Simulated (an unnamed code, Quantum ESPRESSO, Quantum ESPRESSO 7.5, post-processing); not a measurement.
# Fe(100), 5 layers against a metal electrode

How does the Fermi level of Fe(100), 5 layers move as charge is added against a counter-electrode?

Main program and level: Quantum ESPRESSO 7.5; plane-wave DFT, PBE, GBRV ultrasoft pseudopotentials (geometry by the unnamed code with PAW datasets; geometry under PBE).

Experimental background.

For Fe (clean (100) face), “Anisotropic work function of elemental crystals” (2019, arxiv:1902.07811) quotes earlier work: work function (clean (100) face) 4.75 eV.

Most raw output is cut from this account.

### 1. The structure

The cell holds 5 atoms: 5 Fe. Cell: a = 2.870 Å, b = 2.870 Å, c = 20.740 Å, α = 90.0°, β = 90.0°, γ = 90.0°. It derives from Fe. Vacuum lies along c.

### 2. Relaxation with the unnamed code

The geometry comes first, from a plane-wave PAW code, so that the later runs on this slab share one structure.

File input.yaml:

```yaml
crystal:
  lattice:
    - [2.87, 0.0, 0.0]
    - [0.0, 2.87, 0.0]
    - [0.0, 0.0, 20.74]
  atoms:
    - { symbol: Fe, position: [0.0, 0.0, 0.3616200579], spin: 2.5 }
    - { symbol: Fe, position: [0.5, 0.5, 0.4308100289], spin: 2.5 }
    - { symbol: Fe, position: [0.0, 0.0, 0.5], spin: 2.5 }
    - { symbol: Fe, position: [0.5, 0.5, 0.5691899711], spin: 2.5 }
    - { symbol: Fe, position: [0.0, 0.0, 0.6383799421], spin: 2.5 }
magnetization:
  spin_polarized: true
kpoints:
  mp_grid: { grid: [8, 8, 1] }
hamiltonian:
  xc: pbe
scf:
  occupations: { method: fermi_dirac, width: 0.1 }
  convergence: { dr2_threshold: 1.0e-08 }
efield:
  axis: 3
  dipole_correction: true
  ramp_position: 0.97
  ramp_width: 0.04
relax:
  f_tol: 0.01
  constraints: [{ sites: [0, 1, 2] }]
output:
  write_potential: true
  write_density: true
  volumetric_format: npy
```

On the command line:

```bash
$ dft run input.yaml --threads 4 --pin off --max-ram 8192MiB --backend cpu --events-out ev --progress --plain --runs-dir out
```

Elapsed: 53 s, on 4 threads of Intel Xeon Platinum 8259CL at 2.50GHz (Skylake/Cascade Lake), shared host; peak memory 0.7 GiB; 3.2 min of CPU time.

Step by step:

| step | energy less that of the first step (eV) | largest force component (eV/Å) |
| --- | --- | --- |
| 1 | 0.0000 | 0.4445 |
| 2 | -0.0140 | 0.2414 |
| 3 | -0.0194 | 0.0140 |
| 4 | -0.0194 | 0.0001 |

The atoms that moved most (Å):

| atom | dx | dy | dz | length |
| --- | --- | --- | --- | --- |
| Fe5 | 0.000 | 0.000 | -0.082 | 0.082 |

The relaxed structure:

```cif
data_structure
_symmetry_space_group_name_H-M 'P 1'
_symmetry_Int_Tables_number 1
_cell_length_a 2.8700
_cell_length_b 2.8700
_cell_length_c 20.7400
_cell_angle_alpha 90.000
_cell_angle_beta 90.000
_cell_angle_gamma 90.000
_cell_volume 170.83
loop_
_atom_site_label
_atom_site_type_symbol
_atom_site_fract_x
_atom_site_fract_y
_atom_site_fract_z
_atom_site_occupancy
Fe1 Fe 0.00000 0.00000 0.36162 1
Fe2 Fe 0.50000 0.50000 0.43081 1
Fe3 Fe 0.00000 0.00000 0.50000 1
Fe4 Fe 0.50000 0.50000 0.56934 1
Fe5 Fe 0.00000 0.00000 0.63443 1
```

The relaxation lowers the energy by 4 meV an atom. Held were the atoms numbered 1, 2 and 3; the forces quoted are those on the free ones.

Read from the output:

```
free energy                     : -22399.9002 eV
energy at zero smearing         : -22399.8096 eV
smearing term TS                : 0.1813 eV
Fermi energy                    : 3.786 eV
magnetization                   : 13.26 μB
absolute magnetization          : 13.83 μB
site moments                    : 2.972, 2.395, 2.523, 2.316, 2.923 μB
symmetry operations             : 8
work function of the upper face : 3.870 eV
work function of the lower face : 3.849 eV
dipole along the normal         : -9.43e-4 e·Å
```

### 3. SCF with pw.x: charge -0.0247 e

ESM with bc3 puts vacuum below and a metal electrode at the cell's upper end, z = c/2, which holds the counter charge and sets the zero of potential. tot_charge counts missing electrons, so a negative value adds electrons. The energies and forces that the log prints for charged cells are not used here.

Level of this step: plane-wave DFT, PBE, GBRV ultrasoft pseudopotentials (Quantum ESPRESSO 7.5).

File q0.in:

```
&control
  prefix = 'q0'
  outdir = './out'
  pseudo_dir = './pseudo'
  calculation = 'scf'
  tprnfor = .true.
/
&system
  ibrav = 0
  nat = 5
  ntyp = 1
  ecutwfc = 40
  ecutrho = 200
  occupations = 'smearing'
  smearing = 'mv'
  degauss = 0.02
  assume_isolated = 'esm'
  esm_bc = 'bc3'
  tot_charge = -0.0247
  nspin = 2
  starting_magnetization(1) = 0.42
/
&electrons
  conv_thr = 1e-08
  mixing_beta = 0.4
  electron_maxstep = 120
  mixing_mode = 'local-TF'
/
ATOMIC_SPECIES
  Fe  55.8450  fe_pbe_v1.5.uspp.F.UPF
CELL_PARAMETERS angstrom
  2.87000000000000 0.00000000000000 0.00000000000000
  0.00000000000000 2.87000000000000 0.00000000000000
  0.00000000000000 0.00000000000000 20.74000000000000
ATOMIC_POSITIONS crystal
  Fe  0.000000000000 0.000000000000 -0.015867203850
  Fe  0.500000000000 0.500000000000 0.053322767150
  Fe  0.000000000000 0.000000000000 0.122512738250
  Fe  0.500000000000 0.500000000000 0.191857729732
  Fe  -0.000000000000 0.000000000000 0.256947242423
K_POINTS automatic
  8 8 1 0 0 0
```

On the command line:

```bash
$ OMP_NUM_THREADS=1 mpirun -n 4 pw.x -nk 4 -in q0.in > q0.out
```

Numbers from this step:

- Fermi energy: -2.156 eV
- magnetization: 13.59 μB
- absolute magnetization: 14.21 μB
- site moments: 2.999, 2.476, 2.619, 2.421, 2.965 μB
- vacuum line at the lower end of the cell, over the Fermi level: 3.867 eV
- slope of the potential above: -0.5380 eV/Å
- vacuum line at the upper end of the cell, over the Fermi level: 2.156 eV

The potential energy, planar mean oscillates, so the rows of the table below give means over windows of 1.44 Å about each position, cut where the curve ends. Its maxima inside the range that stand out by 2 % of the span (Å: eV): 0.3: -5.72, 1.8: -5.53, 3.2: -5.53, 4.6: -7.13, 7.5: 3.43. Its minima: -0.3: -16.9, 1.1: -16.8, 2.5: -16.8, 4.0: -16.9, 5.3: -17.0.

Electrostatic potential energy of an electron; zero at the Fermi level. Table of potential energy, planar mean by z; means over each step:

z (Å), potential energy, planar mean (eV) and a bar from the least value:
```
    -9.65        3.9 ##############################
    -8.21        3.9 ##############################
    -6.77        3.9 ##############################
    -5.33        3.9 ##############################
    -3.89        3.8 ##############################
    -2.45        3.5 #############################
    -1.01       -5.1 #############
     0.43      -11.3 ##
     1.87      -11.2 ##
     3.31      -11.2 ##
     4.75      -12.4 
     6.19       -2.6 ##################
     7.63        3.3 #############################
     9.07        2.8 ############################
```

The run needed 38 iterations to bring the estimated error under 1e-08 Ry. The cell keeps a moment of 13.6 μB.

Inside the slab this potential holds the local part of the pseudopotentials, which can be repulsive at the nuclei; only its value in the vacuum has a meaning of its own.

Gauss's law asks for a slope of 180.95 q/A = -0.543 eV/Å in the gap; the run gives -0.538.

### 4. SCF with pw.x: charge -0.0124 e

The charge is stepped; where the run before has converged, its density is the start.

q1.in, as its differences from the input of step 3:

```diff
@@ -1,3 +1,3 @@
 &control
-  prefix = 'q0'
+  prefix = 'q1'
   outdir = './out'
@@ -18,3 +18,3 @@
   esm_bc = 'bc3'
-  tot_charge = -0.0247
+  tot_charge = -0.0124
   nspin = 2
@@ -27,2 +27,3 @@
   mixing_mode = 'local-TF'
+  startingpot = 'file'
 /
```

On the command line:

```bash
$ cp -r out/q0.save out/q1.save
$ OMP_NUM_THREADS=1 mpirun -n 4 pw.x -nk 4 -in q1.in > q1.out
```

This step gave:

```
Fermi energy                                                   : -2.986 eV
magnetization                                                  : 13.6 μB
absolute magnetization                                         : 14.22 μB
site moments                                                   : 3.000, 2.477, 2.619, 2.420, 2.969 μB
vacuum line at the lower end of the cell, over the Fermi level : 3.860 eV
slope of the potential above                                   : -0.2695 eV/Å
vacuum line at the upper end of the cell, over the Fermi level : 2.986 eV
```

The electrode's potential over the Fermi level goes from 2.156 to 2.986 eV, the far face's from 3.867 to 3.860 eV.

### 5. Ground state

q2.in, as its differences from the input of step 4:

```diff
@@ -1,3 +1,3 @@
 &control
-  prefix = 'q1'
+  prefix = 'q2'
   outdir = './out'
@@ -18,3 +18,3 @@
   esm_bc = 'bc3'
-  tot_charge = -0.0124
+  tot_charge = 0.0
   nspin = 2
```

On the command line:

```bash
$ cp -r out/q1.save out/q2.save
$ OMP_NUM_THREADS=1 mpirun -n 4 pw.x -nk 4 -in q2.in > q2.out
```

This step gave:

```
Fermi energy                                                   : -3.869 eV
magnetization                                                  : 13.61 μB
absolute magnetization                                         : 14.23 μB
site moments                                                   : 3.000, 2.478, 2.619, 2.42, 2.974 μB
vacuum line at the lower end of the cell, over the Fermi level : 3.865 eV
slope of the potential above                                   : 0.002413 eV/Å
vacuum line at the upper end of the cell, over the Fermi level : 3.870 eV
```

The run needed 35 iterations to bring the estimated error under 1e-08 Ry. The cell keeps a moment of 13.6 μB.

The electrode's potential over the Fermi level goes from 2.986 to 3.870 eV, the far face's from 3.860 to 3.865 eV.

### 6. SCF with pw.x: charge 0.0124 e

q3.in, as its differences from the input of step 5:

```diff
@@ -1,3 +1,3 @@
 &control
-  prefix = 'q2'
+  prefix = 'q3'
   outdir = './out'
@@ -18,3 +18,3 @@
   esm_bc = 'bc3'
-  tot_charge = 0.0
+  tot_charge = 0.0124
   nspin = 2
```

On the command line:

```bash
$ cp -r out/q2.save out/q3.save
$ OMP_NUM_THREADS=1 mpirun -n 4 pw.x -nk 4 -in q3.in > q3.out
```

This step gave:

| Item | Value |
| --- | --- |
| Fermi energy | -4.787 eV |
| magnetization | 13.62 μB |
| site moments | 3.001, 2.479, 2.619, 2.420, 2.979 μB |
| vacuum line at the lower end of the cell, over the Fermi level | 3.863 eV |
| slope of the potential above | 0.2749 eV/Å |
| vacuum line at the upper end of the cell, over the Fermi level | 4.788 eV |

The electrode's potential over the Fermi level goes from 3.870 to 4.788 eV, the far face's from 3.865 to 3.863 eV.

### 7. SCF with pw.x: charge 0.0247 e

q4.in, as its differences from the input of step 6:

```diff
@@ -1,3 +1,3 @@
 &control
-  prefix = 'q3'
+  prefix = 'q4'
   outdir = './out'
@@ -18,3 +18,3 @@
   esm_bc = 'bc3'
-  tot_charge = 0.0124
+  tot_charge = 0.0247
   nspin = 2
```

On the command line:

```bash
$ cp -r out/q3.save out/q4.save
$ OMP_NUM_THREADS=1 mpirun -n 4 pw.x -nk 4 -in q4.in > q4.out
```

This step gave:

```
Fermi energy                                                   : -5.720 eV
magnetization                                                  : 13.63 μB
absolute magnetization                                         : 14.24 μB
site moments                                                   : 3.001, 2.479, 2.618, 2.420, 2.985 μB
vacuum line at the lower end of the cell, over the Fermi level : 3.860 eV
slope of the potential above                                   : 0.5454 eV/Å
vacuum line at the upper end of the cell, over the Fermi level : 5.722 eV
```

The electrode's potential over the Fermi level goes from 4.788 to 5.722 eV, the far face's from 3.863 to 3.860 eV.

### 8. Self-consistent run: charge 0.0494 e

q5.in, as its differences from the input of step 7:

```diff
@@ -1,3 +1,3 @@
 &control
-  prefix = 'q4'
+  prefix = 'q5'
   outdir = './out'
@@ -18,3 +18,3 @@
   esm_bc = 'bc3'
-  tot_charge = 0.0247
+  tot_charge = 0.0494
   nspin = 2
```

On the command line:

```bash
$ cp -r out/q4.save out/q5.save
$ OMP_NUM_THREADS=1 mpirun -n 4 pw.x -nk 4 -in q5.in > q5.out
```

This step gave:

| Property | Result |
| --- | --- |
| Fermi energy | -7.648 eV |
| magnetization | 13.64 μB |
| absolute magnetization | 14.25 μB |
| site moments | 3.002, 2.481, 2.617, 2.420, 2.997 μB |
| vacuum line at the lower end of the cell, over the Fermi level | 3.868 eV |
| slope of the potential above | 1.089 eV/Å |
| vacuum line at the upper end of the cell, over the Fermi level | 7.652 eV |

The electrode's potential over the Fermi level goes from 5.722 to 7.652 eV, the far face's from 3.860 to 3.868 eV.

Gauss's law asks for a slope of 180.95 q/A = 1.085 eV/Å in the gap; the run gives 1.089.

Each curve counts from the Fermi level of its own run.

The potential energy (potential at -0.0247 e) oscillates, so the rows of the table below give means over windows of 1.44 Å about each position, cut where the curve ends. Its maxima inside the range that stand out by 2 % of the span (Å: eV): 0.3: -5.72, 1.8: -5.53, 3.2: -5.53, 4.6: -7.13, 7.5: 3.43. Its minima: -0.3: -16.9, 1.1: -16.8, 2.5: -16.8, 4.0: -16.9, 5.3: -17.0.

The runs together. Potential energy against z; means over each step:

| z (Å) | potential at -0.0247 e (eV) | potential at -0.0124 e (eV) | potential at 0 e (eV) | potential at 0.0124 e (eV) | potential at 0.0247 e (eV) | potential at 0.0494 e (eV) |
| --- | --- | --- | --- | --- | --- | --- |
| -9.65 | 3.87 | 3.86 | 3.86 | 3.86 | 3.86 | 3.87 |
| -8.21 | 3.86 | 3.86 | 3.86 | 3.86 | 3.86 | 3.87 |
| -6.77 | 3.86 | 3.86 | 3.86 | 3.86 | 3.86 | 3.87 |
| -5.33 | 3.86 | 3.85 | 3.86 | 3.86 | 3.86 | 3.87 |
| -3.89 | 3.84 | 3.84 | 3.85 | 3.85 | 3.85 | 3.85 |
| -2.45 | 3.52 | 3.52 | 3.53 | 3.53 | 3.52 | 3.53 |
| -1.01 | -5.06 | -5.06 | -5.06 | -5.06 | -5.06 | -5.05 |
| 0.43 | -11.3 | -11.3 | -11.3 | -11.3 | -11.3 | -11.3 |
| 1.87 | -11.2 | -11.2 | -11.2 | -11.2 | -11.2 | -11.2 |
| 3.31 | -11.2 | -11.2 | -11.2 | -11.2 | -11.2 | -11.2 |
| 4.75 | -12.4 | -12.4 | -12.4 | -12.4 | -12.4 | -12.4 |
| 6.19 | -2.61 | -2.62 | -2.62 | -2.62 | -2.61 | -2.59 |
| 7.63 | 3.33 | 3.48 | 3.66 | 3.86 | 4.08 | 4.55 |
| 9.07 | 2.85 | 3.33 | 3.86 | 4.43 | 5.01 | 6.23 |

### 9. Potential against charge, and the capacitance

Read from the output:

| Item | Value |
| --- | --- |
| mean capacitance (straight-line fit) | 2.615 μF/cm² |
| effective gap ε₀/C | 3.386 Å |

Electrode's potential less the Fermi level against charge of the slab:

| charge of the slab (1e13 e/cm²) | electrode's potential less the Fermi level (eV) |
| --- | --- |
| -3.00 | 2.16 |
| -1.51 | 2.99 |
| 0.00 | 3.87 |
| 1.51 | 4.79 |
| 3.00 | 5.72 |
| 6.00 | 7.65 |

Differential capacitance against charge of the slab:

| charge of the slab (1e13 e/cm²) | differential capacitance (μF/cm²) |
| --- | --- |
| -2.25 | 2.88 |
| -0.75 | 2.73 |
| 0.75 | 2.63 |
| 2.25 | 2.56 |
| 4.50 | 2.49 |

### 10. Self-consistent run: constant Fermi level -4.0 eV

GC-SCF turns the question round: the Fermi level is set (gcscf_mu, against the electrode) and the charge is found.

mu0.in, as its differences from the input of step 8:

```diff
@@ -1,3 +1,3 @@
 &control
-  prefix = 'q5'
+  prefix = 'mu0'
   outdir = './out'
@@ -18,12 +18,16 @@
   esm_bc = 'bc3'
-  tot_charge = 0.0494
+  lgcscf = .true.
+  gcscf_mu = -4.0
   nspin = 2
   starting_magnetization(1) = 0.42
+  gcscf_conv_thr = 0.001
 /
 &electrons
-  conv_thr = 1e-08
-  mixing_beta = 0.4
-  electron_maxstep = 120
-  mixing_mode = 'local-TF'
-  startingpot = 'file'
+  conv_thr = 1e-09
+  mixing_beta = 0.2
+  electron_maxstep = 160
+  mixing_mode = 'TF'
+  diagonalization = 'rmm-davidson'
+  diago_rmm_conv = .false.
+  diago_full_acc = .true.
 /
```

On the command line:

```bash
$ OMP_NUM_THREADS=1 mpirun -n 4 pw.x -nk 4 -in mu0.in > mu0.out
```

Numbers from this step:

| Item | Value |
| --- | --- |
| Fermi energy | -4.000 eV |
| magnetization | 13.61 μB |
| absolute magnetization | 14.23 μB |
| charge found by GC-SCF | 0.001786 e |
| site moments | 3.000, 2.478, 2.619, 2.420, 2.975 μB |
| vacuum line at the lower end of the cell, over the Fermi level | 3.863 eV |
| slope of the potential above | 0.04163 eV/Å |
| vacuum line at the upper end of the cell, over the Fermi level | 4.001 eV |

The potential energy, planar mean oscillates, so the rows of the table below give means over windows of 1.39 Å about each position, cut where the curve ends. Its maxima inside the range that stand out by 2 % of the span (Å: eV): 0.3: -5.72, 1.8: -5.53, 3.2: -5.53, 4.6: -7.13. Its minima: -0.3: -16.9, 1.1: -16.7, 2.5: -16.8, 4.0: -16.8, 5.3: -17.0.

Electrostatic potential energy of an electron; zero at the Fermi level. The potential energy, planar mean by z; means over each step:

| z (Å) | potential energy, planar mean (eV) |
| --- | --- |
| -9.67 | 3.86 |
| -8.28 | 3.86 |
| -6.89 | 3.86 |
| -5.50 | 3.86 |
| -4.11 | 3.85 |
| -2.72 | 3.68 |
| -1.33 | -0.786 |
| 0.06 | -11.2 |
| 1.45 | -11.2 |
| 2.84 | -11.2 |
| 4.23 | -11.9 |
| 5.62 | -9.61 |
| 7.01 | 2.98 |
| 8.40 | 3.89 |
| 9.79 | 3.97 |

Gauss's law asks for a slope of 180.95 q/A = 0.039 eV/Å in the gap; the run gives 0.042.

### 11. Self-consistent run: constant Fermi level -3.5 eV

mu1.in, as its differences from the input of step 10:

```diff
@@ -1,3 +1,3 @@
 &control
-  prefix = 'mu0'
+  prefix = 'mu1'
   outdir = './out'
@@ -19,3 +19,3 @@
   lgcscf = .true.
-  gcscf_mu = -4.0
+  gcscf_mu = -3.5
   nspin = 2
```

On the command line:

```bash
$ OMP_NUM_THREADS=1 mpirun -n 4 pw.x -nk 4 -in mu1.in > mu1.out
```

This step gave:

```
Fermi energy                                                   : -3.500 eV
absolute magnetization                                         : 14.22 μB
charge found by GC-SCF                                         : -0.005131 e
site moments                                                   : 3.000, 2.477, 2.619, 2.420, 2.972 μB
vacuum line at the lower end of the cell, over the Fermi level : 3.864 eV
slope of the potential above                                   : -0.1102 eV/Å
vacuum line at the upper end of the cell, over the Fermi level : 3.501 eV
```

Gauss's law asks for a slope of 180.95 q/A = -0.113 eV/Å in the gap; the run gives -0.110.

(Continued in part 2 of 2.)

[Logs are printed without paths, hosts, clocks, repeated set-up lines and the standing remarks that a program may print on its own settings, such as how far it seeks lower states.]

[Hosts, paths, dates, database ids (printed as entryN), source tags and the programs' standing remarks are cut or masked in the printed files.]

[Maps of the electrostatic potential energy from the unnamed code leave out the sawtooth potential of an applied field or a dipole correction, so their vacuum need not be flat; planar profiles and work functions include it.]
